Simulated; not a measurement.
**Magnetic state of NiH2O2 from several starts**

Does NiH2O2 prefer parallel or opposed moments?

Calculated with an electronic-structure code; PBEsol with U = 4.8 eV on Ni d; plane-wave spin-polarised DFT, collinear, default PAW files, self-consistent single point.

**1. Starting point**

Symmetry: P-3m1, No. 164, trigonal system. Conventional cell: a = 3.127 Å, b = 3.127 Å, c = 4.606 Å, α = 90.00°, β = 90.00°, γ = 120.00°. Ni has 6 O at 2.06 Å nearest. Nearest to H lie 1 O at 1.10 Å. Nearest to O lie 1 H at 1.10 Å and 3 Ni at 2.06 Å. Farther neighbours and most contacts between anions are not listed.

**2. Run 1 (ferro +)**

The density is converged from the given moments; the state reached depends on that start.

All moments start parallel, the simplest order.

input.yaml

```yaml
crystal:
  lattice:
    - [3.1268, 0.0, 0.0]
    - [-1.5634, 2.7078882326, 0.0]
    - [0.0, 0.0, 4.606]
  atoms:
    - { symbol: Ni, position: [0.0, 0.0, 0.0], spin: 2.0 }
    - { symbol: H, position: [0.3333333333, 0.6666666667, 0.4537] }
    - { symbol: H, position: [0.6666666667, 0.3333333333, 0.5463] }
    - { symbol: O, position: [0.3333333333, 0.6666666667, 0.2153] }
    - { symbol: O, position: [0.6666666667, 0.3333333333, 0.7847] }
magnetization:
  spin_polarized: true
kpoints:
  mp_grid: { grid: [10, 10, 6] }
hamiltonian:
  xc: pbesol
  hubbard:
    sites: [{ species: Ni, l: d, u_eff: 4.8 }]
    projectors: ortho-atomic
scf:
  occupations: { method: fermi_dirac, width: 0.1 }
checkpoint:
  write: ground.run
  compress: false
  write_wavefunctions: false
  write_every: 100000
```

Command:

```sh
$ dft run input.yaml --threads 4 --pin off --max-ram 8192MiB --backend cpu --events-out ev --progress --plain --runs-dir out
```

Numbers of over 12 decimals in the logs are rounded to 6 here.

What it wrote:

```text
Engine: dft, aarch64-unknown-linux-gnu
Pseudopotentials: kind: paw
Pseudopotential: Ni, paw, valence charge 18, recommended cutoff 420 eV (normal), Ni.paw
Pseudopotential: H, paw, valence charge 1, recommended cutoff 420 eV (normal), H.paw
Pseudopotential: O, paw, valence charge 6, recommended cutoff 420 eV (normal), O.paw
Functional definition: PBEsol
  exchange = pbesol_x
  correlation = pbesol_c
Crystal: 5 atoms, lattice volume = 38.999 Å³
Basis set: ecut = 420 eV, 759 PW (Γ)
Bands: 22, of which v1, the nominal top of the filled ones, is band 16 counted from 1 (15 counted from 0)
Symmetry: 12 space group operations
Space group: P-3m1 (ITA 164), of the structure as read, at distance tolerance 3.4e-5 Å
Magnetic group: BNS 164.85 (UNI 1315), of the structure as read, at distance tolerance 3.4e-5 Å
k-points: 72 of 600
Non-local potential: Ni, projectors of the file, l = 0: 3, l = 1: 2, l = 2: 3, l = 3: 1
Non-local potential: H, projectors of the file, l = 0: 2, l = 1: 1
Non-local potential: O, projectors of the file, l = 0: 2, l = 1: 2, l = 2: 1
PAW form: soft (Blöchl's): semilocal exchange-correlation on the pseudo side does not see the compensation charge
PAW frozen core: Ni, regenerated for the run's functional, and the local potential with it (the file was generated under x = pbe(κ = 0.804, μ = 0.219515), c = pbe(β = 0.066725))
PAW frozen core: O, regenerated for the run's functional, and the local potential with it (the file was generated under x = pbe(κ = 0.804, μ = 0.219515), c = pbe(β = 0.066725))
PAW one-centre angular grid: Ni, 590 points (default); XC on 64 Gauss nodes
PAW one-centre angular grid: H, 110 points (default); XC on 64 Gauss nodes
PAW one-centre angular grid: O, 110 points (default); XC on 64 Gauss nodes
Initial density: superposition of atomic densities (chi_scale 0.1, normalization cell, long waves kept (reshape's long-wave potential 0.14 eV rms))
Starting moments: Σ|m| = 2 μB on 1 of 5 sites
Initial wavefunctions: pseudopotential atomic-orbital guess
Functional: x = pbesol(κ = 0.804, μ = 0.123457), c = pbesol(β = 0.046)
SCF iter   1: F=—  HF=-6964.510296 eV  |F-HF|=—  |Δ(HF+E_count)|=         —  Δρ=3.54e-1 (↑9.69e-2 ↓3.54e-1)  dr2=6.36e1  dr2_m=6.64e0  M=0.309 μB ∫|m|=0.324 μB  β_m=0.30  ethr=3.10e-3  ⟨swp⟩=4.9  Hψ=12985  notcnv=0
preconditioner: auto → none  [metal: Δε(μ)=0.011 eV  Ē_g=16.085 eV  σ=0.100 eV  W_gap=0.03  n_scr=8 (ndim 8)  ℏωp=29.1 eV  f_vac=0.003  D(μ)=2.11/eV (n_scr^D=22)  sad-step TF]
SCF iter   2: F=—  HF=-6955.260894 eV  |F-HF|=—  |Δ(HF+E_count)|=    9.25e0  Δρ=5.74e-2 (↑4.97e-2 ↓5.74e-2)  dr2=3.94e0  dr2_m=3.61e-1  M=1.836 μB ∫|m|=1.839 μB  β_m=1.00  ethr=3.10e-3  ⟨swp⟩=3.5  Hψ=8990  notcnv=0  defer=144
SCF iter   3: F=—  HF=-6954.391689 eV  |F-HF|=—  |Δ(HF+E_count)|=   8.69e-1  Δρ=4.31e-2 (↑2.92e-2 ↓4.31e-2)  dr2=5.11e-1  dr2_m=1.44e-1  M=1.995 μB ∫|m|=2.023 μB  β_m=1.00  ethr=3.10e-3  ⟨swp⟩=2.7  Hψ=6692  notcnv=0  defer=143
SCF iter   4: F=—  HF=-6954.692155 eV  |F-HF|=—  |Δ(HF+E_count)|=   3.00e-1  Δρ=2.37e-2 (↑1.70e-2 ↓2.37e-2)  dr2=1.22e-1  dr2_m=2.43e-2  M=2.000 μB ∫|m|=2.033 μB  β_m=1.00  ethr=1.60e-3  ⟨swp⟩=2.4  Hψ=6177  notcnv=0  defer=134
SCF iter   5: F=—  HF=-6955.155739 eV  |F-HF|=—  |Δ(HF+E_count)|=   4.64e-1  Δρ=1.04e-2 (↑5.02e-3 ↓1.04e-2)  dr2=3.06e-2  dr2_m=9.38e-3  M=2.000 μB ∫|m|=2.032 μB  β_m=0.30  ethr=3.82e-4  ⟨swp⟩=2.1  Hψ=6410  notcnv=0  defer=134
Mixer restart at iter 5: flushing history
spin-set hold released at iteration 5 (site moments contracting): the magnetisation degrees of freedom join the quasi-Newton model from the next iteration; the mixer history was flushed
SCF iter   6: F=—  HF=-6955.405303 eV  |F-HF|=—  |Δ(HF+E_count)|=   2.50e-1  Δρ=1.05e-2 (↑4.26e-3 ↓1.05e-2)  dr2=2.46e-2  dr2_m=1.23e-2  M=2.000 μB ∫|m|=2.031 μB  β_m=0.64  ethr=9.57e-5  ⟨swp⟩=2.4  Hψ=4740  notcnv=0  defer=134
SCF iter   7: F=—  HF=-6955.719356 eV  |F-HF|=—  |Δ(HF+E_count)|=   3.14e-1  Δρ=7.25e-3 (↑7.25e-3 ↓5.27e-3)  dr2=3.92e-2  dr2_m=4.84e-4  M=2.000 μB ∫|m|=2.025 μB  β_m=0.55  ethr=7.70e-5  ⟨swp⟩=2.3  Hψ=6834  notcnv=0  defer=129
SCF iter   8: F=—  HF=-6955.710418 eV  |F-HF|=—  |Δ(HF+E_count)|=   8.94e-3  Δρ=4.94e-3 (↑7.94e-4 ↓4.94e-3)  dr2=6.20e-3  dr2_m=2.60e-3  M=2.000 μB ∫|m|=2.026 μB  β_m=0.54  ethr=7.70e-5  ⟨swp⟩=2.0  Hψ=6902  notcnv=0  defer=126
SCF iter   9: F=—  HF=-6955.709858 eV  |F-HF|=—  |Δ(HF+E_count)|=   5.60e-4  Δρ=1.49e-3 (↑1.27e-3 ↓1.49e-3)  dr2=9.69e-4  dr2_m=3.74e-4  M=2.000 μB ∫|m|=2.024 μB  β_m=0.50  ethr=1.94e-5  ⟨swp⟩=2.1  Hψ=4204  notcnv=0  defer=125
SCF iter  10: F=—  HF=-6955.709697 eV  |F-HF|=—  |Δ(HF+E_count)|=   1.60e-4  Δρ=6.77e-4 (↑2.42e-4 ↓6.77e-4)  dr2=6.78e-5  dr2_m=6.94e-5  M=2.000 μB ∫|m|=2.023 μB  β_m=0.56  ethr=3.03e-6  ⟨swp⟩=2.0  Hψ=4437  notcnv=0  defer=125
SCF iter  11: F=—  HF=-6955.709709 eV  |F-HF|=—  |Δ(HF+E_count)|=   1.19e-5  Δρ=1.21e-4 (↑1.02e-4 ↓1.21e-4)  dr2=7.60e-7  dr2_m=4.22e-6  M=2.000 μB ∫|m|=2.023 μB  β_m=0.71  ethr=2.12e-7  ⟨swp⟩=2.4  Hψ=4781  notcnv=0  defer=125
SCF iter  12: F=—  HF=-6955.709713 eV  |F-HF|=—  |Δ(HF+E_count)|=   3.42e-6  Δρ=4.29e-5 (↑3.78e-5 ↓4.29e-5)  dr2=8.08e-7  dr2_m=4.45e-7  M=2.000 μB ∫|m|=2.022 μB  β_m=0.71  ethr=2.37e-9  ⟨swp⟩=2.3  Hψ=5202  notcnv=0  defer=125
iter 13 did not close the SCF: its close was put off for a magnetic moment that had not settled (scf_convergence_deferred on its scf_iter line)
SCF iter  13: F=-6955.709713 eV  HF=-6955.709713 eV  |F-HF|=2.47e-8  |Δ(HF+E_count)|=   1.24e-7  Δρ=1.55e-5 (↑8.25e-6 ↓1.55e-5)  dr2=4.02e-8  dr2_m=3.09e-8  M=2.000 μB ∫|m|=2.022 μB  β_m=0.86  ethr=3.13e-10  ⟨swp⟩=1.7  Hψ=8388  notcnv=0
SCF iter  14: F=-6955.709713 eV  HF=-6955.709713 eV  |F-HF|=6.72e-9  |Δ(HF+E_count)|=   8.48e-8  Δρ=6.74e-6 (↑2.30e-6 ↓6.74e-6)  dr2=3.70e-9  dr2_m=5.49e-9  M=2.000 μB ∫|m|=2.022 μB  ethr=1.25e-10  ⟨swp⟩=1.5  Hψ=8946  notcnv=0
SCF 1 converged in 14 iterations: F = -6955.709713 eV  dr2 = 3.70e-9
  greatest PAW one-centre occupation: 1.002 electrons in one spin orbital (limit 2), on the Ni atom at site 0 (counted from 0), in its partial waves of l = 1
SCF converged after 14 iterations
Magnetization: 2.0000 μB (17.0000 up, 15.0000 down)
Absolute magnetization: 2.0207 μB (∫|ρ↑−ρ↓|, with the PAW one-centre terms)
Spin contamination: 0.0021 ħ² per cell (⟨S²⟩ above its minimum at these occupations)
Per-site moments (μB) at R_I (Å): [(1.674520, 0.849627), (0.00158651, 0.452954), (0.00158651, 0.452954), (0.069480, 0.452954), (0.069480, 0.452954)]
Free energy (F): -6955.709713 eV
Harris-Foulkes:  -6955.709713 eV  (|F-HF|=6.72e-9)
Internal energy: -6955.709712 eV  (E = F + TS)
E sigma→0 (E₀):  -6955.709713 eV
Entropy (-TS):   -0.000001 eV (-0.000 meV/atom)
Fermi energy:    7.893243 eV
--- Per-component energies (eV) ---
  E_band       = -517.190301
  E_kinetic    = 646.058370
  E_local      = -5790.612265  (includes V_loc(G=0)·N_el)
  E_nonlocal   = 741.642188
  E_hartree    = 2406.367910
  E_xc         = -242.924578
  E_vxc        = -312.841287  (∫ρ·V_xc dr)
  E_hubbard    = 0.751617  (on-site DFT+U / exact-exchange correction)
  E_vhub       = -18.438856  (the Hubbard potential's part of the band-sum identity)
  E_paw        = -1901.246993  (= ΣΔE_a)
  E_vpaw       = -595.734591  (= ΣTr[D̂ρ^β])
  E_aug_tail   = 0.003290  (compensation charges beyond the density's cutoff)
  E_ewald      = -2816.017115
  E_core_change = 0.267865  (= ΣΔE_core)
  E_smearing   = -0.000001  (= −TS)
  E_closure    = -0.000000  (closes the sum)
  Σ components = -6955.709713   (vs F -6955.709713, Δ=0.00e0)
Occupation matrices written to <dir>
```

It took 2.7 s on 4 threads of Arm Neoverse V1, shared host; peak memory 0.51 GiB; 9.6 s of CPU time.

Site moment by atom:

```
atom  site moment (μB)
 Ni1              1.67
  H2              0.00
  H3              0.00
  O4              0.07
  O5              0.07
```

The run ends ferromagnetic, with moments up to 1.67 μB.

**3. Order 2, typed as antiferro q=(0,1/2,1/2) +−**

Wavevectors q are in fractions of the reciprocal vectors of the first cell as typed.

Now an order with opposed moments, at the same cutoff and smearing.

To compare like with like, the orbital state of the lowest run so far is carried over.

This order needs a doubled cell of 10 atoms.

input.yaml

```yaml
crystal:
  lattice:
    - [3.1268, 0.0, 0.0]
    - [-3.1268, 5.4157764652, 0.0]
    - [-1.5634, 2.7078882326, 4.606]
  atoms:
    - { symbol: Ni, position: [0.0, 0.0, 0.0], spin: 2.0 }
    - { symbol: Ni, position: [0.0, 0.5, 0.0], spin: -2.0 }
    - { symbol: H, position: [0.3333333333, 0.1064833333, 0.4537] }
    - { symbol: H, position: [0.3333333333, 0.6064833333, 0.4537] }
    - { symbol: H, position: [0.6666666667, 0.8935166666, 0.5463] }
    - { symbol: H, position: [0.6666666667, 0.3935166666, 0.5463] }
    - { symbol: O, position: [0.3333333333, 0.2256833334, 0.2153] }
    - { symbol: O, position: [0.3333333333, 0.7256833333, 0.2153] }
    - { symbol: O, position: [0.6666666667, 0.7743166666, 0.7847] }
    - { symbol: O, position: [0.6666666667, 0.2743166666, 0.7847] }
magnetization:
  spin_polarized: true
kpoints:
  mp_grid: { grid: [12, 6, 12] }
hamiltonian:
  xc: pbesol
  hubbard:
    occupation_matrices:
      a0_more:
        matrix:
          - [0.9965, 0.0, 0.0, 0.0, 0.0]
          - [0.0, 0.9976, 0.0, 0.0, -0.0009]
          - [0.0, 0.0, 0.9976, -0.0009, 0.0]
          - [0.0, 0.0, -0.0009, 0.9961, 0.0]
          - [0.0, -0.0009, 0.0, 0.0, 0.9961]
      a0_less:
        matrix:
          - [0.9938, 0.0, 0.0, 0.0, 0.0]
          - [0.0, 0.4745, 0.0, 0.0, -0.3982]
          - [0.0, 0.0, 0.4745, -0.3982, 0.0]
          - [0.0, 0.0, -0.3982, 0.6908, 0.0]
          - [0.0, -0.3982, 0.0, 0.0, 0.6908]
    sites:
      - { site: 0, l: d, u_eff: 4.8, starting_ns: [{ spin: up, occupation_matrix: a0_more }, { spin: down, occupation_matrix: a0_less }] }
      - { site: 1, l: d, u_eff: 4.8, starting_ns: [{ spin: up, occupation_matrix: a0_less }, { spin: down, occupation_matrix: a0_more }] }
    projectors: ortho-atomic
scf:
  occupations: { method: fermi_dirac, width: 0.1 }
  lower_state_search: "off"
checkpoint:
  write: ground.run
  compress: false
  write_wavefunctions: false
  write_every: 100000
```

What it wrote:

```text
[...]
Crystal: 10 atoms, lattice volume = 77.998 Å³
Basis set: ecut = 420 eV, 1531 PW (Γ)
Bands: 44, of which v1, the nominal top of the filled ones, is band 32 counted from 1 (31 counted from 0)
Symmetry: 4 space group operations
[...]
k-points: 242 of 864
[...]
Starting moments: Σ|m| = 4 μB on 2 of 10 sites
Starting magnetic order: antiferromagnet; a translation exchanges its spin sublattices: spin-degenerate at every k-point
[...]
the translation (0, 0.5, 0) carries every atom to within crystal.symmetry.tolerance of an atom of its element with the starting moment reversed, but both spin channels are solved: the dense FFT box has an odd point count along it
SCF iter   1: F=—  HF=-13926.872771 eV  |F-HF|=—  |Δ(HF+E_count)|=         —  Δρ=2.41e-1 (↑2.41e-1 ↓2.41e-1)  dr2=1.13e2  dr2_m=1.06e1  M=0.000 μB ∫|m|=1.017 μB  β_m=0.30  ethr=3.10e-3  ⟨swp⟩=5.0  Hψ=75613  notcnv=0  defer=91
[...]
spin=Collinear: Kerker preconditioning applied to the charge; magnetization (m = ρ↑ − ρ↓) channel mixes plain (no charge-response kernel on spin).
SCF iter   2: F=—  HF=-13913.033946 eV  |F-HF|=—  |Δ(HF+E_count)|=    1.38e1  Δρ=6.68e-2 (↑6.68e-2 ↓6.68e-2)  dr2=6.65e0  dr2_m=1.26e0  M=-0.000 μB ∫|m|=3.663 μB  β_m=1.00  ethr=3.10e-3  ⟨swp⟩=4.0  Hψ=58883  notcnv=0  defer=1446
[...]
spin=Collinear: Resta preconditioning applied to the charge; magnetization (m = ρ↑ − ρ↓) channel mixes plain (no charge-response kernel on spin).
SCF iter   3: F=—  HF=-13911.244487 eV  |F-HF|=—  |Δ(HF+E_count)|=    1.79e0  Δρ=3.18e-2 (↑3.18e-2 ↓3.18e-2)  dr2=3.25e0  dr2_m=3.14e-3  M=-0.000 μB ∫|m|=3.683 μB  β_m=0.30  ethr=3.10e-3  ⟨swp⟩=2.9  Hψ=46173  notcnv=0  defer=1412
[...]
SCF iter  15: F=-13911.426644 eV  HF=-13911.426644 eV  |F-HF|=2.91e-8  |Δ(HF+E_count)|=   2.38e-7  Δρ=6.82e-6 (↑6.82e-6 ↓5.74e-6)  dr2=3.39e-8  dr2_m=9.41e-9  M=-0.000 μB ∫|m|=3.830 μB  ethr=3.59e-11  ⟨swp⟩=3.0  Hψ=53398  notcnv=0
SCF 1 converged in 15 iterations: F = -13911.426644 eV  dr2 = 3.39e-8
[...]
SCF converged after 15 iterations
Magnetization: -0.0000 μB (32.0000 up, 32.0000 down)
Absolute magnetization: 3.8337 μB (∫|ρ↑−ρ↓|, with the PAW one-centre terms)
[...]
Per-site moments (μB) at R_I (Å): [(1.669579, 0.849627), (-1.669574, 0.849627), (-0.000439557, 0.452954), (0.000439487, 0.452954), (-0.000439557, 0.452954), (0.000439487, 0.452954), (-0.024555, 0.452954), (0.024554, 0.452954), (-0.024555, 0.452954), (0.024554, 0.452954)]
Free energy (F): -13911.426644 eV
[...]
Internal energy: -13911.426643 eV  (E = F + TS)
E sigma→0 (E₀):  -13911.426644 eV
Entropy (-TS):   -0.000001 eV (-0.000 meV/atom)
Fermi energy:    7.918825 eV
[...]
--- Specified on-site occupations, and those of the state reported ---
  electrons in the specified blocks: 16.6166 specified, 16.6213 found
  site 1 (l=d) ↑: largest change of an orbital's occupation 0.0048; electrons 3.3244 specified, 3.3274 found; spectral distance 0.0028
  site 0 (l=d) ↓: largest change of an orbital's occupation 0.0048; electrons 3.3244 specified, 3.3274 found; spectral distance 0.0028
[...]
Occupation matrices written to <dir>
```

It took 31 s on 4 threads; peak memory 1.6 GiB.

Site moment by atom:

```
atom  site moment (μB)
 Ni1              1.67
 Ni2             -1.67
  H3              0.00
  H4              0.00
  H5              0.00
  H6              0.00
  O7             -0.02
  O8              0.02
  O9             -0.02
 O10              0.02
```

The run ends antiferromagnetic, with moments up to 1.67 μB, 0.722 meV an atom below the first run in free energy.

**4. Run 3 (antiferro q=(0,1/2,0) +−)**

The density is converged from the given moments; the state reached depends on that start.

The shells start from the occupation matrices of the lowest run so far, in the hope that the orders share one orbital state.

This order needs a doubled cell of 10 atoms.

This run holds the same structure in another cell (c 5.567 → 4.606 Å, α 55.8 → 90.0°, β 106.3 → 90.0°).

input.yaml

```yaml
crystal:
  lattice:
    - [3.1268, 0.0, 0.0]
    - [-3.1268, 5.4157764652, 0.0]
    - [0.0, 0.0, 4.606]
  atoms:
    - { symbol: Ni, position: [0.0, 0.0, 0.0], spin: 2.0 }
    - { symbol: Ni, position: [0.0, 0.5, 0.0], spin: -2.0 }
    - { symbol: H, position: [0.3333333333, 0.3333333334, 0.4537] }
    - { symbol: H, position: [0.3333333333, 0.8333333333, 0.4537] }
    - { symbol: H, position: [0.6666666667, 0.1666666666, 0.5463] }
    - { symbol: H, position: [0.6666666667, 0.6666666666, 0.5463] }
    - { symbol: O, position: [0.3333333333, 0.3333333334, 0.2153] }
    - { symbol: O, position: [0.3333333333, 0.8333333333, 0.2153] }
    - { symbol: O, position: [0.6666666667, 0.1666666666, 0.7847] }
    - { symbol: O, position: [0.6666666667, 0.6666666666, 0.7847] }
magnetization:
  spin_polarized: true
kpoints:
  mp_grid: { grid: [10, 5, 6] }
hamiltonian:
  xc: pbesol
  hubbard:
    occupation_matrices:
      a0_more:
        matrix:
          - [0.9965, 0.0, 0.0, -0.0001, 0.0]
          - [0.0, 0.9975, 0.0, 0.0, -0.0009]
          - [0.0, 0.0, 0.9974, -0.0012, 0.0]
          - [-0.0001, 0.0, -0.0012, 0.9957, 0.0]
          - [0.0, -0.0009, 0.0, 0.0, 0.996]
      a0_less:
        matrix:
          - [0.9938, 0.0, -0.0012, -0.0008, 0.0]
          - [0.0, 0.4733, 0.0, 0.0, -0.3984]
          - [-0.0012, 0.0, 0.4789, -0.3977, 0.0]
          - [-0.0008, 0.0, -0.3977, 0.6893, 0.0]
          - [0.0, -0.3984, 0.0, 0.0, 0.692]
    sites:
      - { site: 0, l: d, u_eff: 4.8, starting_ns: [{ spin: up, occupation_matrix: a0_more }, { spin: down, occupation_matrix: a0_less }] }
      - { site: 1, l: d, u_eff: 4.8, starting_ns: [{ spin: up, occupation_matrix: a0_less }, { spin: down, occupation_matrix: a0_more }] }
    projectors: ortho-atomic
scf:
  occupations: { method: fermi_dirac, width: 0.1 }
  lower_state_search: "off"
checkpoint:
  write: ground.run
  compress: false
  write_wavefunctions: false
  write_every: 100000
```

What it wrote:

```text
[...]
Crystal: 10 atoms, lattice volume = 77.998 Å³
Basis set: ecut = 420 eV, 1527 PW (Γ)
Bands: 44, of which v1, the nominal top of the filled ones, is band 32 counted from 1 (31 counted from 0)
Symmetry: 4 space group operations
[...]
k-points: 96 of 300
[...]
Starting moments: Σ|m| = 4 μB on 2 of 10 sites
[...]
Free energy (F): -13911.428478 eV
[...]
Internal energy: -13911.428476 eV  (E = F + TS)
E sigma→0 (E₀):  -13911.428477 eV
Entropy (-TS):   -0.000001 eV (-0.000 meV/atom)
Fermi energy:    7.890216 eV
[...]
--- Specified on-site occupations, and those of the state reported ---
  electrons in the specified blocks: 16.6208 specified, 16.6217 found
[...]
Occupation matrices written to <dir>
[key lines of the parts left out:]
SCF converged after 14 iterations
Magnetization: 0.0000 μB (32.0000 up, 32.0000 down)
```

The job ended after 14 s (4 threads; peak memory 0.91 GiB).

Site moment by atom:

```
atom  site moment (μB)
 Ni1              1.67
 Ni2             -1.67
  H3              0.00
  H4              0.00
  H5              0.00
  H6              0.00
  O7             -0.02
  O8              0.02
  O9              0.02
 O10             -0.02
```

The run ends antiferromagnetic, with moments up to 1.67 μB, 0.905 meV an atom below the first run in free energy.

(Continued in part 2 of 2.)

[Logs and program files are shortened in this print: banners, set-up blocks, solver, clock and traceback lines can be left out without a mark of their own.]

[Logs are printed without paths, hosts, clocks, repeated set-up lines and the standing remarks that a program may print on its own settings, such as how far it seeks lower states.]

[Hosts, paths, dates, database ids (printed as entryN), source tags and the programs' standing remarks are cut or masked in the printed files.]

[Where a cell is said to come from a database of computed structures, the database is the Materials Project.]
